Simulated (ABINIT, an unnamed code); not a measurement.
**K2PtC2 (P-3m1): G0W0 with ABINIT, start to end**

Aim: the G0W0 gap of K2PtC2 (P-3m1) on LDA, step by step.

Program: ABINIT 10.8.3. Level of theory: LDA and many-body steps on it, plane waves. Results are calculated unless marked as measured.

### Step 1. Set-up

It takes space group P-3m1 (No. 164, trigonal). Conventional cell: a = 5.138 Å, b = 5.138 Å, c = 5.195 Å, α = 90.00°, β = 90.00°, γ = 120.00°. Nearest to K lie 6 C at 3.01 to 3.46 Å and 3 Pt at 3.30 Å. Pt has 4 C at 1.96 to 3.23 Å and 6 K at 3.30 Å nearest. Nearest to C lie 1 C at 1.27 Å and 2 Pt at 1.96 to 3.23 Å and 6 K at 3.01 to 3.46 Å. Farther neighbours are not listed.

The cell and positions are those that the Materials Project relaxed with its own functionals (PBE, PBE+U or r2SCAN), kept fixed. Spin-orbit coupling is left out unless a step names it.

### Step 2. Ground state

This step: ABINIT 10.8.3; DFT, LDA, plane waves, norm-conserving pseudopotentials.

The ground-state density comes first.

run.abi reads:

```
acell 3*1.0 Angstrom
rprim 
  5.138339320813 -0.000000000003 0.000000000000
  -2.569169660404 4.449932385090 0.000000000000
  0.000000000000 0.000000000000 5.194543300000
ntypat 3
znucl 19 78 6
natom 5
typat 1 1 2 3 3
xred 
  0.333333333333 0.666666666667 0.778237730000
  0.666666666667 0.333333333333 0.221762270000
  0.000000000000 0.000000000000 0.500000000000
  0.000000000000 0.000000000000 0.877886530000
  0.000000000000 0.000000000000 0.122113470000
pp_dirpath "pseudos"
pseudos "K.upf, Pt.upf, C.upf"
ecut 37
ngkpt 6 6 4
nshiftk 1
shiftk 0 0 0
kptopt 1
chksymbreak 0
nband 28
occopt 1
tolvrs 1e-10
nstep 60
prtwf 0
optforces 0
optstress 0
indata_prefix "in"
outdata_prefix "out"
tmpdata_prefix "tmp"
```

The run is started by

```console
$ OMP_NUM_THREADS=1 mpirun -n 4 abinit run.abi > log
```

Numbers of over 12 decimals in the logs are rounded to 6 here.

The program printed:

```text
.Version 10.8.3 of ABINIT. v10.8.2 released Aug 2026.

 Symmetries : space group P-3 m 1 (#164); Bravais hP (primitive hexag.)
================================================================================
 Values of the parameters that define the memory need of the present run
     intxc =       0    ionmov =       0      iscf =       7    lmnmax =       8
     lnmax =       8     mgfft =      54  mpssoang =       4    mqgrid =    3001
     natom =       5  nloc_mem =       1    nspden =       1   nspinor =       1
    nsppol =       1      nsym =      12    n1xccc =    2501    ntypat =       3
    occopt =       1   xclevel =       1
-    mband =          28        mffmem =           1         mkmem =           6
       mpw =        8646          nfft =      157464          nkpt =          24
================================================================================
  Rough estimation (10% accuracy) of disk space for files :
================================================================================

--------------------------------------------------------------------------------
------------- Echo of variables that govern the present computation ------------
--------------------------------------------------------------------------------
 -outvars: echo values of preprocessed input variables --------
            acell      1.8897261259E+00  1.8897261259E+00  1.8897261259E+00 Bohr

      chksymbreak           0
             ecut      3.70000000E+01 Hartree
-          fftalg         312

              ixc       -1012
              kpt      0.00000000E+00  0.00000000E+00  0.00000000E+00
                       1.66666667E-01  0.00000000E+00  0.00000000E+00
                       3.33333333E-01  0.00000000E+00  0.00000000E+00
                       5.00000000E-01  0.00000000E+00  0.00000000E+00
                       1.66666667E-01  1.66666667E-01  0.00000000E+00
                       3.33333333E-01  1.66666667E-01  0.00000000E+00
                       3.33333333E-01  3.33333333E-01  0.00000000E+00
                       0.00000000E+00  0.00000000E+00  2.50000000E-01
                       1.66666667E-01  0.00000000E+00  2.50000000E-01
   [... 13 further rows ...]
                       3.33333333E-01  1.66666667E-01  5.00000000E-01
                       3.33333333E-01  3.33333333E-01  5.00000000E-01
         kptrlatt        6    0    0      0    6    0      0    0    4
          kptrlen      3.92650567E+01
P           mkmem           6
            natom           5
            nband          28
            ngfft          54      54      54
             nkpt          24
            nstep          60
             nsym          12
           ntypat           3
              occ      2.000000  2.000000  2.000000  2.000000  2.000000  2.000000
                       2.000000  2.000000  2.000000  2.000000  2.000000  2.000000
                       2.000000  2.000000  2.000000  2.000000  2.000000  2.000000
                       2.000000  2.000000  2.000000  2.000000  0.000000  0.000000
                       0.000000  0.000000  0.000000  0.000000
        optforces           0
        optstress           0
            prtwf           0
            rprim      5.1383393208E+00 -3.0000000000E-12  0.0000000000E+00
[...]
spgroup         164

           tolvrs      1.00000000E-10

             xred      3.3333333333E-01  6.6666666667E-01  7.7823773000E-01
[...]
znucl       19.00000   78.00000    6.00000

================================================================================

 chkinp: Checking input parameters for consistency.

================================================================================
== DATASET  1 ==================================================================
-   mpi_nproc: 4, omp_nthreads: 1 (-1 if OMP is not activated)

--- !DatasetInfo
iteration_state: {dtset: 1, }
dimensions: {natom: 5, nkpt: 24, mband: 28, nsppol: 1, nspinor: 1, nspden: 1, mpw: 8646, }
cutoff_energies: {ecut:  37.0, pawecutdg:  -1.0, }
electrons: {nelect:   4.40000000E+01, charge:   0.00000000E+00, occopt:   1.00000000E+00, tsmear:   1.00000000E-02, }

 Real(R)+Recip(G) space primitive vectors, cartesian coordinates (Bohr,Bohr^-1):
 R(1)=  9.7100541  0.0000000  0.0000000  G(1)=  0.1029860  0.0594590  0.0000000
 R(2)= -4.8550270  8.4091535  0.0000000  G(2)=  0.0000000  0.1189180  0.0000000
 R(3)=  0.0000000  0.0000000  9.8162642  G(3)=  0.0000000  0.0000000  0.1018717
 Unit cell volume ucvol=  8.0153071E+02 bohr^3
 Angles (23,13,12)=  9.00000000E+01  9.00000000E+01  1.20000000E+02 degrees

 getcut: wavevector=  0.0000  0.0000  0.0000  ngfft=  54  54  54
         ecut(hartree)=     37.000   => boxcut(ratio)=   2.00901

--- Pseudopotential description ------------------------------------------------
- K Generated using ONCVPSP code by D. R. Hamann
- 19.00000   9.00000  180309                  znucl, zion, pspdat
12 -1012 2 -1 2170                            pspcod,pspxc,lmax,lloc,mmax
     nproj     2     2     2     0
  pspatm : epsatm=    8.21740868
         --- l  ekb(1:nproj) -->
[...]
pspatm: atomic psp has been read  and splines computed

- Pt Generated using ONCVPSP code by D. R. Hamann
- 78.00000  18.00000  180309                  znucl, zion, pspdat
12 -1012 3 -1 1340                            pspcod,pspxc,lmax,lloc,mmax
     nproj     2     2     2     2
  pspatm : epsatm=   26.53268550
         --- l  ekb(1:nproj) -->
[...]
pspatm: atomic psp has been read  and splines computed

- C Generated using ONCVPSP code by D. R. Hamann
-  6.00000   4.00000  180309                  znucl, zion, pspdat
12 -1012 1 -1 1234                            pspcod,pspxc,lmax,lloc,mmax
     nproj     2     2     0     0
  pspatm : epsatm=    4.35103003
         --- l  ekb(1:nproj) -->
[...]
pspatm: atomic psp has been read  and splines computed

   2.27346077E+03                                ecore*ucvol(ha*bohr**3)
--------------------------------------------------------------------------------

_setup2: Arith. and geom. avg. npw (full set) are    8616.993    8616.979

================================================================================

--- !BeginCycle
iteration_state: {dtset: 1, }
solver: {iscf: 7, nstep: 60, nline: 4, wfoptalg: 0, }
tolerances: {tolvrs: 1.00E-10, }

     iter   Etot(hartree)      deltaE(h)  residm     vres2
 ETOT  1  -201.89721028784    -2.019E+02 1.492E-01 3.449E+03
 ETOT  2  -201.94068515047    -4.347E-02 2.629E-02 4.397E+03
 ETOT  3  -202.58522390312    -6.445E-01 1.072E-02 8.366E+01
 ETOT  4  -202.59386905044    -8.645E-03 4.957E-03 1.816E+01
 ETOT  5  -202.59379256443     7.649E-05 1.350E-03 1.296E+01
 ETOT  6  -202.59545805020    -1.665E-03 3.689E-03 1.703E+00
 ETOT  7  -202.59565072984    -1.927E-04 1.096E-03 7.460E-03
 ETOT  8  -202.59565111333    -3.835E-07 2.494E-03 2.923E-03
 ETOT  9  -202.59565147791    -3.646E-07 6.667E-04 2.197E-04
 ETOT 10  -202.59565150612    -2.820E-08 1.269E-03 1.753E-05
 ETOT 11  -202.59565150821    -2.086E-09 3.608E-04 8.974E-08
 ETOT 12  -202.59565150822    -1.492E-11 5.825E-04 4.021E-09
 ETOT 13  -202.59565150822     3.382E-12 1.980E-04 6.596E-10
 ETOT 14  -202.59565150823    -1.410E-11 2.636E-04 7.171E-11

 At SCF step   14       vres2   =  7.17E-11 < tolvrs=  1.00E-10 =>converged.

--- !ResultsGS
iteration_state: {dtset: 1, }
comment   : Summary of ground state results
lattice_vectors:
- [  9.7100541,  -0.0000000,   0.0000000, ]
- [ -4.8550270,   8.4091535,   0.0000000, ]
- [  0.0000000,   0.0000000,   9.8162642, ]
lattice_lengths: [   9.71005,    9.71005,    9.81626, ]
lattice_angles: [ 90.000,  90.000, 120.000, ] # degrees, (23, 13, 12)
lattice_volume:   8.0153071E+02
convergence: {deltae: -1.410E-11, res2:  7.171E-11, residm:  2.636E-04, diffor:  0.000E+00, }
etotal    :  -2.02595652E+02
entropy   :   0.00000000E+00
fermie    :   1.39734796E-01
cartesian_stress_tensor: null
pressure_GPa: null
xred      :
- [  3.3333E-01,   6.6667E-01,   7.7824E-01,  K]
- [  6.6667E-01,   3.3333E-01,   2.2176E-01,  K]
- [  0.0000E+00,   0.0000E+00,   5.0000E-01, Pt]
- [  0.0000E+00,   0.0000E+00,   8.7789E-01,  C]
- [  0.0000E+00,   0.0000E+00,   1.2211E-01,  C]
cartesian_forces: null
force_length_stats: {min: null, max: null, mean: null, }

 Integrated electronic density in atomic spheres:
 ------------------------------------------------
 Atom  Sphere_radius  Integrated_density
[...]
================================================================================

 ----iterations are completed or convergence reached----

 Mean square residual over all n,k,spin=   30.708E-07; max=  26.356E-05
 reduced coordinates (array xred) for    5 atoms
       0.333333333333      0.666666666667      0.778237730000
       0.666666666667      0.333333333333      0.221762270000
       0.000000000000      0.000000000000      0.500000000000
       0.000000000000      0.000000000000      0.877886530000
       0.000000000000      0.000000000000      0.122113470000
 rms dE/dt=  0.0000E+00; max dE/dt=  0.0000E+00; dE/dt below (all hartree)
    1       0.000000000000      0.000000000000      0.000000000000
    2       0.000000000000      0.000000000000      0.000000000000
    3       0.000000000000      0.000000000000      0.000000000000
    4       0.000000000000      0.000000000000      0.000000000000
    5       0.000000000000      0.000000000000      0.000000000000

 cartesian coordinates (angstrom) at end:
    1      1.67e-12     2.966622     4.042590
    2      2.569170     1.483311     1.151954
    3      0.000000     0.000000     2.597272
    4      0.000000     0.000000     4.560220
    5      0.000000     0.000000     0.634324
 length scales=  1.889726125908  1.889726125908  1.889726125908 bohr
              =  1.000000000000  1.000000000000  1.000000000000 angstroms
 prteigrs : about to open file out_EIG
 Fermi (or HOMO) energy (hartree) =   0.13973   Average Vxc (hartree)=  -0.32814
 Eigenvalues (hartree) for nkpt=  24  k points:
 kpt#   1, nband= 28, wtk=  0.00694, kpt=  0.0000  0.0000  0.0000 (reduced coord)
  -3.43881   -1.76638   -1.74359   -1.74359   -0.95925   -0.95741   -0.37021   -0.36193
  -0.36193   -0.35740   -0.35685   -0.35685   -0.35187   -0.09958   -0.05200    0.03252
   0.03252    0.04589    0.04589    0.04991    0.08626    0.08626    0.26745    0.28571
   0.32924    0.32924    0.33186    0.33186
 prteigrs : prtvol=0 or 1, do not print more k-points.

--- !EnergyTerms
iteration_state     : {dtset: 1, }
comment             : Components of total free energy in Hartree
kinetic             :  6.58850473835039E+01
hartree             :  6.16777857964372E+01
xc                  : -4.02681564259128E+01
Ewald energy        : -1.11243139673644E+02
psp_core            :  2.83639883960291E+00
local_psp           : -1.97438714479734E+02
non_local_psp       :  1.59551270515157E+01
total_energy        : -2.02595651508231E+02
total_energy_eV     : -5.51290852494663E+03
band_energy         : -2.56345729027360E+01

== END DATASET(S) ==============================================================
================================================================================

 -outvars: echo values of variables after computation  --------
           etotal     -2.0259565151E+02
            nband          28
             nkpt          24
          spgroup         164
 [... the other variables as echoed above ...]

 Calculation completed.
```

The job ended after 74 s (4 MPI ranks of Arm Neoverse V2, shared host; peak memory 0.47 GiB).

This step gave:

```yaml
total_energy: -5512.9085 eV
gap: 0.8231 eV
k_of_the_valence_top: 0, 0, 0.5
k_of_the_conduction_bottom: 0.5, 0, 0.5
least_direct_gap: 0.8615 eV
```

The gap is indirect, with the least direct gap 0.04 eV higher.

### Step 3. Empty states on the mesh, 3×3×2 mesh, 234 bands

The sums over transitions need many empty states on a uniform mesh; this step solves for them.

run.abi, as its differences from that of step 2:

```diff
@@ -18,3 +18,3 @@
 ecut 37
-ngkpt 6 6 4
+ngkpt 3 3 2
 nshiftk 1
@@ -23,9 +23,10 @@
 chksymbreak 0
-nband 28
-occopt 1
-tolvrs 1e-10
+iscf -2
+irdden 1
+istwfk *1
+nband 234
+nbdbuf 20
+tolwfr 1e-09
 nstep 60
-prtwf 0
-optforces 0
-optstress 0
+prtvol 0
 indata_prefix "in"
```

The program printed:

```text
.Version 10.8.3 of ABINIT. v10.8.2 released Aug 2026.

 Symmetries : space group P-3 m 1 (#164); Bravais hP (primitive hexag.)
[... echo of the input left out ...]
== DATASET  1 ==================================================================
-   mpi_nproc: 4, omp_nthreads: 1 (-1 if OMP is not activated)

--- !DatasetInfo
iteration_state: {dtset: 1, }
dimensions: {natom: 5, nkpt: 6, mband: 234, nsppol: 1, nspinor: 1, nspden: 1, mpw: 8625, }
cutoff_energies: {ecut:  37.0, pawecutdg:  -1.0, }
electrons: {nelect:   4.40000000E+01, charge:   0.00000000E+00, occopt:   1.00000000E+00, tsmear:   1.00000000E-02, }

 Real(R)+Recip(G) space primitive vectors, cartesian coordinates (Bohr,Bohr^-1):
 R(1)=  9.7100541  0.0000000  0.0000000  G(1)=  0.1029860  0.0594590  0.0000000
 R(2)= -4.8550270  8.4091535  0.0000000  G(2)=  0.0000000  0.1189180  0.0000000
 R(3)=  0.0000000  0.0000000  9.8162642  G(3)=  0.0000000  0.0000000  0.1018717
 Unit cell volume ucvol=  8.0153071E+02 bohr^3
 Angles (23,13,12)=  9.00000000E+01  9.00000000E+01  1.20000000E+02 degrees

 getcut: wavevector=  0.0000  0.0000  0.0000  ngfft=  54  54  54
         ecut(hartree)=     37.000   => boxcut(ratio)=   2.00901

--- Pseudopotential description ------------------------------------------------
- K Generated using ONCVPSP code by D. R. Hamann
- 19.00000   9.00000  180309                  znucl, zion, pspdat
12 -1012 2 -1 2170                            pspcod,pspxc,lmax,lloc,mmax
     nproj     2     2     2     0
  pspatm : epsatm=    8.21740868
         --- l  ekb(1:nproj) -->
             0   10.940065    0.829722
             1    4.437415    0.568178
             2   -3.386874   -1.066382
 pspatm: atomic psp has been read  and splines computed

- Pt Generated using ONCVPSP code by D. R. Hamann
- 78.00000  18.00000  180309                  znucl, zion, pspdat
12 -1012 3 -1 1340                            pspcod,pspxc,lmax,lloc,mmax
     nproj     2     2     2     2
  pspatm : epsatm=   26.53268550
         --- l  ekb(1:nproj) -->
[...]
pspatm: atomic psp has been read  and splines computed

- C Generated using ONCVPSP code by D. R. Hamann
-  6.00000   4.00000  180309                  znucl, zion, pspdat
12 -1012 1 -1 1234                            pspcod,pspxc,lmax,lloc,mmax
     nproj     2     2     0     0
  pspatm : epsatm=    4.35103003
         --- l  ekb(1:nproj) -->
[...]
pspatm: atomic psp has been read  and splines computed

--------------------------------------------------------------------------------

================================================================================
 prteigrs : about to open file out_EIG
 Non-SCF case, kpt    1 (  0.00000  0.00000  0.00000), residuals and eigenvalues=
  5.70E-10  2.23E-10  1.76E-10  2.12E-10  4.23E-10  2.92E-10  4.11E-10  1.51E-10
  5.31E-10  5.74E-10  5.10E-10  7.62E-10  2.39E-10  4.87E-10  8.55E-10  1.27E-10
  5.42E-10  5.51E-10  5.58E-10  8.22E-10  1.68E-10  7.20E-10  5.80E-10  6.41E-10
[...]
8.65E-04  2.25E-03
 -3.4388E+00 -1.7664E+00 -1.7436E+00 -1.7436E+00 -9.5925E-01 -9.5741E-01
 -3.7021E-01 -3.6193E-01 -3.6193E-01 -3.5740E-01 -3.5685E-01 -3.5685E-01
 -3.5187E-01 -9.9579E-02 -5.2002E-02  3.2518E-02  3.2518E-02  4.5887E-02
[...]
2.8788E+00  2.9079E+00  2.9079E+00  2.9134E+00  2.9134E+00  2.9380E+00
  2.9655E+00  2.9675E+00  2.9896E+00  2.9902E+00  2.9992E+00  3.0143E+00
 prteigrs : prtvol=0 or 1, do not print more k-points.

--- !ResultsGS
iteration_state: {dtset: 1, }
comment   : Summary of ground state results
lattice_vectors:
- [  9.7100541,  -0.0000000,   0.0000000, ]
- [ -4.8550270,   8.4091535,   0.0000000, ]
- [  0.0000000,   0.0000000,   9.8162642, ]
lattice_lengths: [   9.71005,    9.71005,    9.81626, ]
lattice_angles: [ 90.000,  90.000, 120.000, ] # degrees, (23, 13, 12)
lattice_volume:   8.0153071E+02
convergence: {deltae:  0.000E+00, res2:  0.000E+00, residm:  9.998E-10, diffor:  0.000E+00, }
etotal    :  -2.02595652E+02
entropy   :   0.00000000E+00
fermie    :   1.39734796E-01
cartesian_stress_tensor: null
pressure_GPa: null
xred      :
- [  3.3333E-01,   6.6667E-01,   7.7824E-01,  K]
- [  6.6667E-01,   3.3333E-01,   2.2176E-01,  K]
- [  0.0000E+00,   0.0000E+00,   5.0000E-01, Pt]
- [  0.0000E+00,   0.0000E+00,   8.7789E-01,  C]
- [  0.0000E+00,   0.0000E+00,   1.2211E-01,  C]
cartesian_forces: null
force_length_stats: {min: null, max: null, mean: null, }

 Integrated electronic density in atomic spheres:
 ------------------------------------------------
 Atom  Sphere_radius  Integrated_density
[...]
================================================================================

 ----iterations are completed or convergence reached----

 Mean square residual over all n,k,spin=   49.753E-11; max=  99.981E-11
 reduced coordinates (array xred) for    5 atoms
[...]
0.000000000000      0.000000000000      0.877886530000
       0.000000000000      0.000000000000      0.122113470000

 cartesian coordinates (angstrom) at end:
    1      1.67e-12     2.966622     4.042590
    2      2.569170     1.483311     1.151954
    3      0.000000     0.000000     2.597272
    4      0.000000     0.000000     4.560220
    5      0.000000     0.000000     0.634324
 length scales=  1.889726125908  1.889726125908  1.889726125908 bohr
              =  1.000000000000  1.000000000000  1.000000000000 angstroms
 prteigrs : about to open file out_EIG
 Eigenvalues (hartree) for nkpt=   6  k points:
 kpt#   1, nband=234, wtk=  0.05556, kpt=  0.0000  0.0000  0.0000 (reduced coord)
[...]
2.77944    2.83522    2.83522    2.83890    2.83890    2.85305    2.87880    2.90792
   2.90793    2.91335    2.91336    2.93803    2.96546    2.96748    2.98957    2.99023
   2.99916    3.01430
 prteigrs : prtvol=0 or 1, do not print more k-points.

== END DATASET(S) ==============================================================
================================================================================

 -outvars: echo values of variables after computation  --------
            nband         234
             nkpt           6
          spgroup         164
 [... the other variables as echoed above ...]

 Calculation completed.
```

It took 3.3 min on 4 MPI ranks; peak memory 0.56 GiB.

This step gave:

```yaml
gap: 1.142 eV
k_of_the_valence_top: 0, 0, 0.5
k_of_the_conduction_bottom: 0.3333, 0, 0.5
least_direct_gap: 1.171 eV
k_points_computed: 6
lowest_point_of_the_top_converged_band_above_the_valence_top: 70.5178 eV
```

On this mesh the gap is 1.142 eV. The earlier step found 0.823 eV, so this mesh misses an edge.

(Part 1 of 2 ends here.)

[Paths, hosts, dates, memory and timing lines, banners, echoed tables and standing remarks are left out of the program output.]

[Logs are printed without paths, hosts, clocks, repeated set-up lines and the standing remarks that a program may print on its own settings, such as how far it seeks lower states.]

[Runs of the session that timed out or met a known fault of the program may be left out.]

[Hosts, paths, dates, database ids (printed as entryN), source tags and the programs' standing remarks are cut or masked in the printed files.]

[G0W0 gaps are taken among the corrected bands and points alone; a level outside them can change the order at an edge.]

[Where the unnamed code stands beside ABINIT at settings called matched, ABINIT's density can come from a denser mesh and the files from another edition; pairs whose starting gaps differed by over 0.03 eV were left out, so agreement reads better than it is.]
